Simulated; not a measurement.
# AlN (F-43m): Zn_Al, q = 0

How does the lattice of AlN (F-43m) respond to Zn_Al at charge 0, and which states lie at the filling edge? The model is a cell of 54 host atoms with 1 Al taken out and 1 Zn put in.

Calculated with an electronic-structure code; plane-wave PAW DFT, r2SCAN; relaxation and single points of a defect supercell.

**1. The structure**

The cell holds 54 atoms: 26 Al, 27 N and 1 Zn. Cell: a = 9.269 Å, b = 9.269 Å, c = 9.269 Å, α = 60.0°, β = 60.0°, γ = 60.0°. It derives from AlN (space group F-43m). Nearest the centre at fractional (0.333, 0.667, 0.667): Zn35 at 0.00 Å, N34 at 1.89 Å, N18 at 1.89 Å, N30 at 1.89 Å, N36 at 1.89 Å, Al23 at 3.09 Å, Al31 at 3.09 Å, Al21 at 3.09 Å.

Structure file:

```xyz
54
Lattice="0.0000 6.5542 6.5542 6.5542 0.0000 6.5542 6.5542 6.5542 0.0000" Properties=species:S:1:pos:R:3 pbc="T T T"
Al    0.0000    0.0000    0.0000
N     1.0924    1.0924    1.0924
Al    2.1847    2.1847    0.0000
N     3.2771    3.2771    1.0924
Al    4.3695    4.3695    0.0000
N     5.4618    5.4618    1.0924
Al    2.1847    0.0000    2.1847
N     3.2771    1.0924    3.2771
Al    4.3695    2.1847    2.1847
N     5.4618    3.2771    3.2771
Al    6.5542    4.3695    2.1847
N     7.6466    5.4618    3.2771
Al    4.3695    0.0000    4.3695
N     5.4618    1.0924    5.4618
Al    6.5542    2.1847    4.3695
N     7.6466    3.2771    5.4618
Al    8.7389    4.3695    4.3695
N     9.8313    5.4618    5.4618
Al    0.0000    2.1847    2.1847
N     1.0924    3.2771    3.2771
Al    2.1847    4.3695    2.1847
N     3.2771    5.4618    3.2771
Al    4.3695    6.5542    2.1847
N     5.4618    7.6466    3.2771
Al    2.1847    2.1847    4.3695
N     3.2771    3.2771    5.4618
Al    4.3695    4.3695    4.3695
N     5.4618    5.4618    5.4618
Al    6.5542    6.5542    4.3695
N     7.6466    7.6466    5.4618
Al    4.3695    2.1847    6.5542
N     5.4618    3.2771    7.6466
Al    6.5542    4.3695    6.5542
N     7.6466    5.4618    7.6466
Zn    8.7389    6.5542    6.5542
N     9.8313    7.6466    7.6466
Al    0.0000    4.3695    4.3695
N     1.0924    5.4618    5.4618
Al    2.1847    6.5542    4.3695
N     3.2771    7.6466    5.4618
Al    4.3695    8.7389    4.3695
N     5.4618    9.8313    5.4618
Al    2.1847    4.3695    6.5542
N     3.2771    5.4618    7.6466
Al    4.3695    6.5542    6.5542
N     5.4618    7.6466    7.6466
Al    6.5542    8.7389    6.5542
N     7.6466    9.8313    7.6466
Al    4.3695    4.3695    8.7389
N     5.4618    5.4618    9.8313
Al    6.5542    6.5542    8.7389
N     7.6466    7.6466    9.8313
Al    8.7389    8.7389    8.7389
N     9.8313    9.8313    9.8313
```

The host's dielectric constants go in as inputs: 4.64 for the electrons alone, 8.51 with the ions, computed on the host (DFPT, PBEsol, on the r2SCAN cell), and a cell off the functional's own equilibrium shifts the ionic part.

The cell's shortest repeat is 9.3 Å.

The run is spin-polarised, with the moment locked to 1 μB.

**2. Geometry, r2SCAN**

Each atom starts 0.05 Å or so off its site in a random direction: a symmetric start keeps its symmetry, and would miss off-centre moves and Jahn–Teller distortions. Forces are taken at one point at (¼, ¼, ¼). The electron count is odd, so at least one spin is unpaired; this run locks the moment at 1 μB.

Contents of q0_M1.relax/input.yaml:

```yaml
crystal:
  lattice:
    - [0.0, 6.55418986, 6.55418986]
    - [6.55418986, 0.0, 6.55418986]
    - [6.55418986, 6.55418986, 0.0]
  atoms:
    - { symbol: Al, position: [0.0, 0.0, 0.0] }
    - { symbol: "N", position: [0.08333333, 0.08333333, 0.08333333] }
    - { symbol: Al, position: [0.0, 0.0, 0.33333333] }
    - { symbol: "N", position: [0.08333333, 0.08333333, 0.41666667] }
    - { symbol: Al, position: [0.0, 0.0, 0.66666667] }
    - { symbol: "N", position: [0.08333333, 0.08333333, 0.75] }
    - { symbol: Al, position: [0.0, 0.33333333, 0.0] }
    - { symbol: "N", position: [0.08333333, 0.41666667, 0.08333333] }
    - { symbol: Al, position: [0.0, 0.33333333, 0.33333333] }
    - { symbol: "N", position: [0.08333333, 0.41666667, 0.41666667] }
    - { symbol: Al, position: [0.0, 0.33333333, 0.66666667] }
    - { symbol: "N", position: [0.08333333, 0.41666667, 0.75] }
    - { symbol: Al, position: [0.0, 0.66666667, 0.0] }
    - { symbol: "N", position: [0.08333333, 0.75, 0.08333333] }
    - { symbol: Al, position: [0.0, 0.66666667, 0.33333333] }
    - { symbol: "N", position: [0.08333333, 0.75, 0.41666667] }
    - { symbol: Al, position: [0.0, 0.66666667, 0.66666667] }
    - { symbol: "N", position: [0.08333333, 0.75, 0.75] }
    - { symbol: Al, position: [0.33333333, 0.0, 0.0] }
    - { symbol: "N", position: [0.41666667, 0.08333333, 0.08333333] }
    - { symbol: Al, position: [0.33333333, 0.0, 0.33333333] }
    - { symbol: "N", position: [0.41666667, 0.08333333, 0.41666667] }
    - { symbol: Al, position: [0.33333333, 0.0, 0.66666667] }
    - { symbol: "N", position: [0.41666667, 0.08333333, 0.75] }
    - { symbol: Al, position: [0.33333333, 0.33333333, 0.0] }
    - { symbol: "N", position: [0.41666667, 0.41666667, 0.08333333] }
    - { symbol: Al, position: [0.33333333, 0.33333333, 0.33333333] }
    - { symbol: "N", position: [0.41666667, 0.41666667, 0.41666667] }
    - { symbol: Al, position: [0.33333333, 0.33333333, 0.66666667] }
    - { symbol: "N", position: [0.41666667, 0.41666667, 0.75] }
    - { symbol: Al, position: [0.33333333, 0.66666667, 0.0] }
    - { symbol: "N", position: [0.41666667, 0.75, 0.08333333] }
    - { symbol: Al, position: [0.33333333, 0.66666667, 0.33333333] }
    - { symbol: "N", position: [0.41666667, 0.75, 0.41666667] }
    - { symbol: Zn, position: [0.33333333, 0.66666667, 0.66666667] }
    - { symbol: "N", position: [0.41666667, 0.75, 0.75] }
    - { symbol: Al, position: [0.66666667, 0.0, 0.0] }
    - { symbol: "N", position: [0.75, 0.08333333, 0.08333333] }
    - { symbol: Al, position: [0.66666667, 0.0, 0.33333333] }
    - { symbol: "N", position: [0.75, 0.08333333, 0.41666667] }
    - { symbol: Al, position: [0.66666667, 0.0, 0.66666667] }
    - { symbol: "N", position: [0.75, 0.08333333, 0.75] }
    - { symbol: Al, position: [0.66666667, 0.33333333, 0.0] }
    - { symbol: "N", position: [0.75, 0.41666667, 0.08333333] }
    - { symbol: Al, position: [0.66666667, 0.33333333, 0.33333333] }
    - { symbol: "N", position: [0.75, 0.41666667, 0.41666667] }
    - { symbol: Al, position: [0.66666667, 0.33333333, 0.66666667] }
    - { symbol: "N", position: [0.75, 0.41666667, 0.75] }
    - { symbol: Al, position: [0.66666667, 0.66666667, 0.0] }
    - { symbol: "N", position: [0.75, 0.75, 0.08333333] }
    - { symbol: Al, position: [0.66666667, 0.66666667, 0.33333333] }
    - { symbol: "N", position: [0.75, 0.75, 0.41666667] }
    - { symbol: Al, position: [0.66666667, 0.66666667, 0.66666667] }
    - { symbol: "N", position: [0.75, 0.75, 0.75] }
  host:
    repeats: [3, 3, 3]
    atoms:
      - { symbol: Al, position: [0.0, 0.0, 0.0] }
      - { symbol: "N", position: [0.25, 0.25, 0.25] }
basis:
  ecutwfc: 500
  xc_grid: 2
hamiltonian:
  xc: r2scan
  pseudopotentials: { kind: paw, paw: { folder: soft_1 } }
kpoints:
  mp_grid: { grid: [1, 1, 1], shift: [0.25, 0.25, 0.25] }
magnetization:
  spin_polarized: true
  initial_magnetization: 1
  spin_locking: { lock_magnetization: hard }
scf:
  occupations: { method: fixed }
  max_iter: 100
output:
  forces: true
  charged_corrections:
    epsilon: 4.64
    static_epsilon: 8.51
    defect_position: [0.333333, 0.666667, 0.666667]
relax:
  f_tol: 0.02
  max_steps: 80
  random_displacement: { amplitude: 0.05, seed: 404 }
checkpoint:
  write: "../q0_M1.relax.run"
  compress: false
  write_wavefunctions: true
  write_every: 100000
```

Run with:

```console
$ dft run input.yaml --threads 4 --pin off --max-ram 7536MiB --backend cpu --events-out ev --progress --plain --runs-dir out
```

Numbers of over 12 decimals in the logs are rounded to 6 here.

The program printed:

```text
[... repeated set-up lines and file paths are left out, and long positions are rounded to six places ...]
Warning: This run holds its total moment fixed (magnetization.spin_locking.lock_magnetization: hard) and mixes its density by anderson or broyden (scf.mixing.algorithm, typed or taken by auto). [...]
Engine: dft, aarch64-unknown-linux-gnu
Pseudopotentials: kind: paw
Pseudopotential: Al, paw, valence charge 3, recommended cutoff 500 eV (meta_gga), soft_1/Al.paw
Pseudopotential: N, paw, valence charge 5, recommended cutoff 500 eV (meta_gga), soft_1/N.paw
Pseudopotential: Zn, paw, valence charge 12, recommended cutoff 500 eV (meta_gga), soft_1/Zn.paw
Functional definition: r2SCAN
  parameter k0 = 0.174
  parameter k1 = 0.065
  parameter a1 = 4.9479
  exchange = r2scan_x(k0 = k0, k1 = k1, a1 = a1)
  correlation = r2scan_c
Crystal: 54 atoms, lattice volume = 563.102 Å³
Basis set: ecut = 500 eV, 14331 PW (Γ), exchange–correlation on 144×144×144 points (8 copies of the dense FFT grid, shifted against one another)
Bands: 167, of which v1, the nominal top of the filled ones, is band 113 counted from 1 (112 counted from 0)
Symmetry: 1 space group operations
k-points: 1
Non-local potential: Al, projectors of the file, l = 0: 2, l = 1: 2, l = 2: 1
Non-local potential: N, projectors of the file, l = 0: 2, l = 1: 2, l = 2: 1
Non-local potential: Zn, projectors of the file, l = 0: 2, l = 1: 2, l = 2: 3, l = 3: 1
PAW form: soft (Blöchl's): semilocal exchange-correlation on the pseudo side does not see the compensation charge
PAW frozen core: Al, regenerated for the run's functional (the file was generated under x = pbe(κ = 0.804, μ = 0.219515), c = pbe(β = 0.066725))
PAW frozen core: N, regenerated for the run's functional (the file was generated under x = pbe(κ = 0.804, μ = 0.219515), c = pbe(β = 0.066725))
PAW frozen core: Zn, regenerated for the run's functional (the file was generated under x = pbe(κ = 0.804, μ = 0.219515), c = pbe(β = 0.066725))
PAW one-centre angular grid: Al, 302 points (default); XC on 160 Gauss nodes
PAW one-centre angular grid: N, 302 points (default); XC on 160 Gauss nodes
PAW one-centre angular grid: Zn, 590 points (default); XC on 160 Gauss nodes
Initial density: superposition of atomic densities (chi_scale 0.1, normalization cell, long waves kept (reshape's long-wave potential 0.24 eV rms))
Starting moments: Σ|m| = 1 μB on 54 of 54 sites
Initial wavefunctions: pseudopotential atomic-orbital guess
Functional: x = r2scan, c = r2scan; τ floored in thin density (d = 2e-4 eV/Å³)
SCF iter   1: F=—  HF=-27871.942546 eV  |F-HF|=—  |Δ(HF+E_count)|=         —  Δρ=6.87e-2 (↑6.87e-2 ↓6.72e-2)  dr2=1.26e2  dr2_τ=3.59e0  dr2_m=1.39e-1  M=1.000 μB ∫|m|=1.009 μB  β_m=1.20  ethr=3.10e-3  ⟨swp⟩=5.0  Hψ=1086  notcnv=0  defer=100
preconditioner: auto → Resta (q_TF=auto, 2.341 Å⁻¹)  ε∞=3.4  [insulator: Δε(μ)=0.078 eV  Ē_g=15.255 eV  n_scr=112 (ndim 8)  ℏωp=23.5 eV  f_vac=0.000  ε∞_Penn≈3.4]
spin=Collinear: Resta preconditioning applied to the charge; magnetization (m = ρ↑ − ρ↓) channel mixes plain (no charge-response kernel on spin).
SCF iter   2: F=—  HF=-27847.402084 eV  |F-HF|=—  |Δ(HF+E_count)|=    2.45e1  Δρ=3.55e-2 (↑3.55e-2 ↓3.55e-2)  dr2=3.49e1  dr2_τ=2.67e-1  dr2_m=8.53e-3  M=1.000 μB ∫|m|=1.153 μB  β_m=1.20  ethr=3.10e-3  ⟨swp⟩=3.0  Hψ=590  notcnv=0  defer=103  κ⁻¹=1.0e0(r=1)
SCF iter   3: F=—  HF=-27843.500281 eV  |F-HF|=—  |Δ(HF+E_count)|=    3.90e0  Δρ=1.77e-2 (↑1.77e-2 ↓1.76e-2)  dr2=4.34e0  dr2_τ=4.71e-2  dr2_m=5.24e-3  M=1.000 μB ∫|m|=1.179 μB  β_m=1.20  ethr=3.10e-3  ⟨swp⟩=3.0  Hψ=587  notcnv=0  defer=102  κ⁻¹=6.1e-2(r=2)
SCF iter   4: F=—  HF=-27844.023332 eV  |F-HF|=—  |Δ(HF+E_count)|=   5.23e-1  Δρ=1.18e-2 (↑1.18e-2 ↓1.18e-2)  dr2=1.58e0  dr2_τ=2.29e-2  dr2_m=2.30e-4  M=1.000 μB ∫|m|=1.166 μB  β_m=1.20  ethr=1.93e-3  ⟨swp⟩=2.0  Hψ=296  notcnv=0  defer=105  κ⁻¹=6.1e-3(r=3)
SCF iter   5: F=—  HF=-27844.221757 eV  |F-HF|=—  |Δ(HF+E_count)|=   1.98e-1  Δρ=1.97e-3 (↑1.62e-3 ↓1.97e-3)  dr2=4.14e-2  dr2_τ=1.11e-3  dr2_m=2.16e-3  M=1.000 μB ∫|m|=1.158 μB  β_m=1.20  ethr=7.01e-4  ⟨swp⟩=2.0  Hψ=411  notcnv=0  defer=102  κ⁻¹=3.7e-4(r=4)
SCF iter   6: F=—  HF=-27844.224872 eV  |F-HF|=—  |Δ(HF+E_count)|=   3.12e-3  Δρ=1.35e-3 (↑1.19e-3 ↓1.35e-3)  dr2=2.23e-2  dr2_τ=2.89e-4  dr2_m=3.47e-4  M=1.000 μB ∫|m|=1.159 μB  β_m=1.20  ethr=1.84e-5  ⟨swp⟩=2.0  Hψ=465  notcnv=0  defer=105  κ⁻¹=9.7e-5(r=5)
SCF iter   7: F=—  HF=-27844.224733 eV  |F-HF|=—  |Δ(HF+E_count)|=   1.39e-4  Δρ=6.88e-4 (↑6.75e-4 ↓6.88e-4)  dr2=5.71e-3  dr2_τ=9.35e-5  dr2_m=3.23e-5  M=1.000 μB ∫|m|=1.160 μB  β_m=1.20  ethr=9.90e-6  ⟨swp⟩=2.5  Hψ=450  notcnv=0  defer=105  κ⁻¹=2.4e-5(r=6)
SCF iter   8: F=—  HF=-27844.224684 eV  |F-HF|=—  |Δ(HF+E_count)|=   4.91e-5  Δρ=3.79e-4 (↑3.19e-4 ↓3.79e-4)  dr2=1.60e-3  dr2_τ=2.53e-5  dr2_m=1.33e-4  M=1.000 μB ∫|m|=1.161 μB  β_m=1.20  ethr=2.54e-6  ⟨swp⟩=2.0  Hψ=408  notcnv=0  defer=105  κ⁻¹=1.1e-5(r=7)
SCF iter   9: F=—  HF=-27844.225000 eV  |F-HF|=—  |Δ(HF+E_count)|=   3.16e-4  Δρ=3.34e-4 (↑1.75e-4 ↓3.34e-4)  dr2=1.19e-3  dr2_τ=1.14e-5  dr2_m=9.36e-5  M=1.000 μB ∫|m|=1.161 μB  β_m=1.20  ethr=7.09e-7  ⟨swp⟩=2.0  Hψ=437  notcnv=0  defer=105  κ⁻¹=2.6e-6(r=8)
[...]
relax step   3: F+E_penalty+E_count = -27845.87849808 eV  Δ(F+E_penalty+E_count) = -3.772e-1 eV  max|allowed force component| = 9.152e-1 eV/Å  Δτ_max = 0.2000 Å  (9 SCF iters, dr2 threshold 1.00e-4 eV, accepted)
relax step   4: F+E_penalty+E_count = -27846.03874222 eV  Δ(F+E_penalty+E_count) = -1.602e-1 eV  max|allowed force component| = 9.684e-2 eV/Å  Δτ_max = 0.1448 Å  (8 SCF iters, dr2 threshold 1.00e-4 eV, accepted)
relax step   5: F+E_penalty+E_count = -27846.04336854 eV  Δ(F+E_penalty+E_count) = -4.626e-3 eV  max|allowed force component| = 4.728e-2 eV/Å  Δτ_max = 0.0089 Å  (9 SCF iters, dr2 threshold 5.86e-7 eV, accepted)
relax step   6: F+E_penalty+E_count = -27846.04439924 eV  Δ(F+E_penalty+E_count) = -1.031e-3 eV  max|allowed force component| = 2.395e-2 eV/Å  Δτ_max = 0.0071 Å  (9 SCF iters, accepted)
[...]
relax step   7: F+E_penalty+E_count = -27846.04458922 eV  Δ(F+E_penalty+E_count) = -1.900e-4 eV  max|allowed force component| = 7.945e-3 eV/Å  Δτ_max = 0.0023 Å  (9 SCF iters, accepted)
NSCF: frozen V_eff on 1 k-points
the band table was solved once a step of the walk had ended and its energy, with any forces and stress, was formed, with the checks that follow a solve (1912 applications of the Hamiltonian). They found nothing against the state; [...]
iter 1 solved again at ethr=2.93e-12 eV; its pass at ethr=3.10e-3 eV (dr2=6.59e-9 eV) is discarded
SCF iter   1: F=—  HF=-27846.044589 eV  |F-HF|=—  |Δ(HF+E_count)|=         —  Δρ=6.80e-7 (↑5.92e-7 ↓6.80e-7)  dr2=6.52e-9  dr2_τ=6.25e-11  dr2_m=9.38e-11  M=1.000 μB ∫|m|=1.178 μB  β_m=1.20  ethr=2.93e-12  ⟨swp⟩=1.0  Hψ=934  notcnv=0
SCF iter   2: F=-27846.044589 eV  HF=-27846.044589 eV  |F-HF|=1.10e-9  |Δ(HF+E_count)|=  9.02e-10  Δρ=4.90e-7 (↑4.56e-7 ↓4.90e-7)  dr2=3.51e-9  dr2_τ=2.65e-11  dr2_m=1.75e-11  M=1.000 μB ∫|m|=1.178 μB  ethr=2.90e-12  ⟨swp⟩=2.0  Hψ=550  notcnv=0
SCF 8 converged in 2 iterations: F = -27846.044589 eV  dr2 = 3.51e-9
NSCF: frozen V_eff on 1 k-points
the band table was solved once a step of the walk had ended and its energy, with any forces and stress, was formed, with the checks that follow a solve (1324 applications of the Hamiltonian). They found nothing against the state; [...]
SCF converged after 2 iterations
Stability not checked: this state was not tested for a lower state beside it, because the mixer in use, unlike msr1, does not test its closes by its own steps (another_mixer; see scf.mixing.algorithm and scf.lower_state_search)
Magnetization: 1.0000 μB (113.0000 up, 112.0000 down)
Absolute magnetization: 1.1847 μB (∫|ρ↑−ρ↓|, with the PAW one-centre terms)
Spin contamination: 0.0063 ħ² per cell (⟨S²⟩ above its minimum at these occupations)
Per-site moments (μB) at R_I (Å): [(1.6107149817628305e-5, 0.779844), (0.000483298, 0.779480), (1.5282025713897929e-6, 0.779480), [... 51 left out ...]
Free energy (F): -27846.044589 eV
Harris-Foulkes:  -27846.044589 eV  (|F-HF|=1.10e-9)
Internal energy: -27846.044589 eV  (E = F + TS)
E sigma→0 (E₀):  -27846.044589 eV
Fermi energy:    7.222656 (↑ 7.084395, ↓ 7.222656) eV
--- Per-component energies (eV) ---
  E_band       = 345.846589
  E_kinetic    = 4386.724247
  E_local      = -8102.864713  (includes V_loc(G=0)·N_el)
  E_nonlocal   = 1994.079099
  E_hartree    = 3096.296639
  E_xc         = -2632.648992
  E_vxc        = -3199.182232  (∫ρ·V_xc dr)
  E_paw        = -17775.499816  (= ΣΔE_a)
  E_vpaw       = -1096.195552  (= ΣTr[D̂ρ^β])
  E_aug_tail   = -0.000100  (compensation charges beyond the density's cutoff)
  E_vtau       = 170.692455  (kinetic-family band-sum trace: ∫τ·v_τ [+ j·A + Jᵃ·Aᵃ] dr)
  E_ewald      = -8809.587277
  E_core_change = -2.543677  (= ΣΔE_core)
  E_smearing   = -0.000000  (= −TS)
  E_closure    = -0.000000  (closes the sum)
  Σ components = -27846.044589   (vs F -27846.044589, Δ=0.00e0)
--- Forces (eV/Å), atoms counted from 1 ---
  atom   1  Al     0.00125654     0.00363420     0.00009927
  atom   2  N     -0.00101509    -0.00233651     0.00072866
  [... 2 atoms left out ...]
  atom   5  Al     0.00022009     0.00304799     0.00093457
  [... 12 atoms left out ...]
  atom  18  N     -0.00054666     0.00242050     0.00086385
  [... 4 atoms left out ...]
  atom  23  Al     0.00428570    -0.00036937     0.00046584
  [... 1 atom left out ...]
  atom  25  Al     0.00371938     0.00041431    -0.00191934
  [... 4 atoms left out ...]
  atom  30  N      0.00052919    -0.00328527    -0.00321730
  atom  31  Al     0.00641574    -0.00263393    -0.00439208
  [... 2 atoms left out ...]
  atom  34  N      0.00409027     0.00331036    -0.00210720
  atom  35  Zn    -0.00325164     0.00154566     0.00274640
  atom  36  N      0.00232086    -0.00045218    -0.00051342
  [... 16 atoms left out ...]
  atom  53  Al    -0.00352963    -0.00432680     0.00646463
  [... 1 atom left out ...]
  max |Σ_I F_I| component: 9.90e-3 eV/Å
--- Band table (eV) ---
  k-point 0 ↑: bands = ["-8.8981", "-8.1781", "-7.8687", "-7.7389", [... 159 left out ...] "18.0032", "18.0292", "18.7275", "18.9143"]
  k-point 0 ↓: bands = ["-8.8416", "-8.1048", "-7.7048", "-7.6970", [... 159 left out ...] "18.0357", "18.0710", "18.7340", "18.9217"]
--- Relaxed structure (7 steps of the walk, 7 accepted, 0 SCFs on fresh bases) ---
  F+E_penalty+E_count = -27846.04458922 eV   max|allowed force component| = 7.945e-3 eV/Å
  atoms:
    - { symbol: Al, position: [0.001046, -0.000653, -0.000568] }
    - { symbol: N, position: [0.084597, 0.082850, 0.082984] }
    [... 2 atoms left out ...]
    - { symbol: Al, position: [0.001129, 0.004466, 0.663298] }
    [... 12 atoms left out ...]
    - { symbol: N, position: [0.064009, 0.755784, 0.755810] }
    [... 4 atoms left out ...]
    - { symbol: Al, position: [0.335026, -0.000554, 0.666293] }
    [... 1 atom left out ...]
    - { symbol: Al, position: [0.334479, 0.331273, 0.000908] }
    [... 4 atoms left out ...]
    - { symbol: N, position: [0.419268, 0.402716, 0.755822] }
    - { symbol: Al, position: [0.335078, 0.666180, -0.000479] }
    [... 2 atoms left out ...]
    - { symbol: N, position: [0.419245, 0.755788, 0.402691] }
    - { symbol: Zn, position: [0.343054, 0.663818, 0.663901] }
    - { symbol: N, position: [0.421011, 0.754868, 0.754949] }
    [... 16 atoms left out ...]
    - { symbol: Al, position: [0.666304, 0.666859, 0.667049] }
    [... 1 atom left out ...]
```

Run time: 2.5 min. Hardware: 4 threads of Arm Neoverse V1, shared host; peak memory 1.9 GiB.

The steps of the relaxation:

| step | energy less that of the first step (eV) | largest force component (eV/Å) |
| --- | --- | --- |
| 1 | 0.0000 | 2.3891 |
| 2 | -1.2761 | 1.3796 |
| 3 | -1.6533 | 0.9152 |
| 4 | -1.8136 | 0.0968 |
| 5 | -1.8182 | 0.0473 |
| 6 | -1.8192 | 0.0239 |
| 7 | -1.8194 | 0.0079 |

The atoms that moved most (Å, from the sites as typed, ahead of the random displacement, the mean shift of all atoms taken out):

| atom | dx | dy | dz | length |
| --- | --- | --- | --- | --- |
| N18 | 0.080 | -0.091 | -0.090 | 0.151 |
| N36 | 0.068 | 0.059 | 0.059 | 0.107 |
| N34 | -0.050 | -0.077 | 0.053 | 0.106 |
| N30 | -0.049 | 0.053 | -0.076 | 0.105 |
| Zn35 | -0.033 | 0.043 | 0.043 | 0.070 |
| Al17 | -0.029 | -0.025 | -0.025 | 0.046 |
| Al13 | 0.010 | 0.036 | -0.016 | 0.041 |
| Al5 | 0.011 | -0.017 | 0.035 | 0.040 |

The largest force component ends at 0.0079 eV/Å, within the tolerance of 0.02 eV/Å. The energy fell by 1.82 eV, counted from the randomly displaced start.

Neighbours of Zn35 at the end:

| atom | distance (Å) |
| --- | --- |
| N36 | 1.969 |
| N30 | 1.978 |
| N34 | 1.979 |
| N18 | 2.112 |
| Al53 | 3.025 |
| Al51 | 3.030 |
| Al47 | 3.030 |
| Al23 | 3.085 |
| Al31 | 3.085 |
| Al25 | 3.104 |
| Al21 | 3.104 |
| Al29 | 3.110 |
| Al33 | 3.110 |

[end of part 1 of 2]

[Logs are printed without paths, hosts, clocks, repeated set-up lines and the standing remarks that a program may print on its own settings, such as how far it seeks lower states.]

[Hosts, paths, dates, database ids (printed as entryN), source tags and the programs' standing remarks are cut or masked in the printed files.]

[A defect's name tells the site on which it was built; relaxed atoms can leave that site.]

[For some hosts the program warned that the k-mesh of the response run may be too coarse for force constants and the static dielectric constant; such warnings are not shown here.]
